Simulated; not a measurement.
# H_N (−1) in a 54-atom cell of GaN (F-43m), part 2 of 2

How does the lattice of GaN (F-43m) respond to H_N at charge −1, and which states lie at the filling edge? The model is a cell of 54 host atoms with 1 N taken out and 1 H put in.

Plane-wave PAW DFT, PBE; relaxation and single points of a defect supercell at fixed charge in a uniform background.

So far: Starting point; Relaxation, PBE; Single point on the relaxed structure.

## 3. Single point on the relaxed structure (continued)

Electrostatic potential energy in the ac plane at fractional y = 0.417, through the centre, with atoms of N within 0.45 Å of it. With pseudopotentials it is smooth inside the atoms' cores, unlike the true potential.

Ten even steps from '0' (-39 eV) to '9' (13 eV), each cell a mean:
```
879999878879999878879999878
778999977778999977778999977
789999998889999998778999998
878999999878999999888999999
523799999622699999734799999
500288888710169999610279999
841168777851148878840058878
786688789887678777786468777
879999889879999878878999878
778999987779999977778999977
788999998889999998788999998
888999999999999999888999999
733699999999999999634899999
720169999999999999500389999
851048888899998888730168878
786468878889998788885478778
879999878878999788789999879
778999987878999877779999977
788999998878999988789999998
888999999888999999889999999
623799999733799999634799999
610279999710279999610279999
840058878840048878840058778
786568778786468777786468778
```
Columns run along a (9.6 Å; values clipped at the 3rd and 97th percentile), rows up along c (9.6 Å). Atoms in or near the plane, at fractional coordinates: N at (0.09, 0.08), N at (0.09, 0.41), N at (0.08, 0.75), N at (0.42, 0.08), N at (0.42, 0.75), N at (0.75, 0.08), N at (0.75, 0.41), N at (0.75, 0.74).

## 4. A twin run

The first relaxation is repeated from another random start, with a change in its input.

Contents of qm1_M1.try0/input.yaml:

```yaml
crystal:
  lattice:
    - [0.0, 2.27442012, 2.27442012]
    - [2.27442012, 0.0, 2.27442012]
    - [2.27442012, 2.27442012, 0.0]
  atoms:
    - { symbol: Ga, position: [0.0, 0.0, 0.0] }
    - { symbol: "N", position: [0.25, 0.25, 0.25] }
  supercell: [3, 3, 3]
  defects: [{ substitution: { at: 27, symbol: H } }]
total_charge: -1
basis:
  ecutwfc: 420
  xc_grid: 2
hamiltonian:
  xc: pbe
  pseudopotentials: { kind: paw, paw: { folder: soft_1 } }
kpoints:
  mp_grid: { grid: [1, 1, 1] }
magnetization:
  spin_polarized: true
  initial_magnetization: 1
  spin_locking: { lock_magnetization: hard }
scf:
  occupations: { method: fermi_dirac, width: 0.01 }
  max_iter: 100
output:
  forces: true
  charged_corrections:
    epsilon: 6.0
    static_epsilon: 10.56
    defect_position: [0.416667, 0.416667, 0.416667]
relax:
  f_tol: 0.01
  max_steps: 40
  random_displacement: { amplitude: 0.2, seed: 7923 }
```

The run is started by

```
> dft run input.yaml --threads 4 --pin off --max-ram 7536MiB --backend cpu --events-out ev --progress --plain --runs-dir out
```

It took 2.6 min on 4 threads of Arm Neoverse V1, shared host; peak memory 1.4 GiB.

The change under test: another random start. Keys that steer the run, such as step limits, occupations and the start, can differ too, as the input shows.

The steps of the relaxation:

```
step  energy less that of the first step (eV)  largest force component (eV/Å)
   1                                   0.0000                          7.7662
   2                                 -13.3892                          4.3393
   3                                 -18.3713                          1.1029
   4                                 -18.9326                          0.6614
   5                                 -19.0350                          0.4950
   6                                 -19.1273                          0.2341
   7                                 -19.2009                          0.2126
   8                                 -19.2698                          0.1965
   9                                 -19.3256                          0.1915
  10                                 -19.3375                          0.1120
  11                                 -19.3439                          0.0504
  12                                 -19.3456                          0.0932
  13                                 -19.3476                          0.0292
  14                                 -19.3479                          0.0120
  15                                 -19.3480                          0.0074
```

The atoms that moved most (Å, from the sites as typed, ahead of the random displacement, the mean shift of all atoms taken out):

```
atom      dx      dy      dz  length
 H28   0.000   0.000  -1.429   1.429
Ga27  -0.048  -0.048  -0.133   0.149
Ga29   0.048   0.048  -0.133   0.149
Ga45   0.099  -0.099   0.039   0.146
Ga33  -0.099   0.099   0.039   0.146
 N16  -0.048   0.048   0.051   0.085
 N40   0.048  -0.048   0.051   0.085
 N24  -0.009   0.078  -0.001   0.078
```

With the change (another random start) the relaxation ends 0.000 eV above the first, level with it.

From the caveats of place-levels on the PBE run of this state at a 2×2×2 shifted mesh, each cut to its opening words:

- charge −1 (1 μB): it parts from the run at its places by a charge that spreads by about 1.9 Å along one vector (1.4 Å or more is wide), by its potential at epsilon 6, taken for [...]
- charge −1 (1 μB): a band-filling correction moves a carrier to the host's band edge, which changes its energy by -0.780 eV
- charge −1 (1 μB): the host's ions (past the first shell or, of a walk that freed a part, those that it held) aren't shown at rest: they stand up to 0.084 Å off their sites, 0.39 [...]
- charge −1 (1 μB): its moments are held at its close (magnetization.spin_locking), by a field of 0.264 eV a Bohr magneton, and its energy and levels are of the state that this [...]

The relaxation ends 358 meV an atom lower than the displaced start, with a largest force component of 0.0074 eV/Å.

## 5. Outcome

```
charge                                                                 : −1
total moment                                                           : 1.00 μB, locked in the input
energy gained in the first finished relaxation of this state as set up : 2.29 eV, from the randomly displaced start
largest displacement from the ideal sites                              : 1.43 Å
neighbours of H28                                                      : Ga 1.68, Ga 1.68, N 2.50, N 2.50, N 2.50, N 2.50, Ga 2.53, Ga 2.53 Å
move of H28 off its site                                               : 1.43 Å
states at the filling edge                                             : highest filled above lowest empty
```

What this shows: At charge −1 the cell relaxes by 2.29 eV from its start (a figure that depends in part on that start) in its first finished relaxation; after the last one (PBE) atoms stand up to 1.43 Å from the ideal sites. place-levels (PBE) holds charge −1 at 1 μB, and puts (+1/−1) at 1.63 eV (with band filling) above the valence top, with a gap of 1.54 eV. The energy fell by 2.287 eV from the randomly displaced start; against the sites as typed, H28 ends farthest off, by 1.43 Å, once the mean shift is taken out. H28 ends 1.43 Å from where it was put, so the defect's name tells the start alone. Against a neutral run at the same places, place-levels reads the difference in charge as wide (1.86 Å where it is widest against the cell, wide from 1.36 Å); the carrier so read can be that of either run. Under PBE at a 2×2×2 shifted mesh, the highest filled level lies above the lowest empty one, over k-points or spin channels, under a smearing of 0.01 eV. Under PBE at a 2×2×2 shifted mesh, the place-levels run that reads this state adds a band-filling term of -0.78 eV, which it does where it finds carriers beyond a band edge of the host. Under PBE the spin or a carrier reads as spread out; as far as it is, those hyperfine couplings shrink as the cell grows and aren't those of a centre alone. With the change (another random start) the relaxation ends 0.000 eV above the first, level with it. Limits: PBE makes the gap too small and tends to spread out bound carriers; force components of up to 0.62 eV/Å remain in a run at the final settings.

[Logs are printed without paths, hosts, clocks, repeated set-up lines and the standing remarks that a program may print on its own settings, such as how far it seeks lower states.]

[Hosts, paths, dates, database ids (printed as entryN), source tags and the programs' standing remarks are cut or masked in the printed files.]

[A defect's name tells the site on which it was built; relaxed atoms can leave that site.]

[For some hosts the program warned that the k-mesh of the response run may be too coarse for force constants and the static dielectric constant; such warnings are not shown here.]
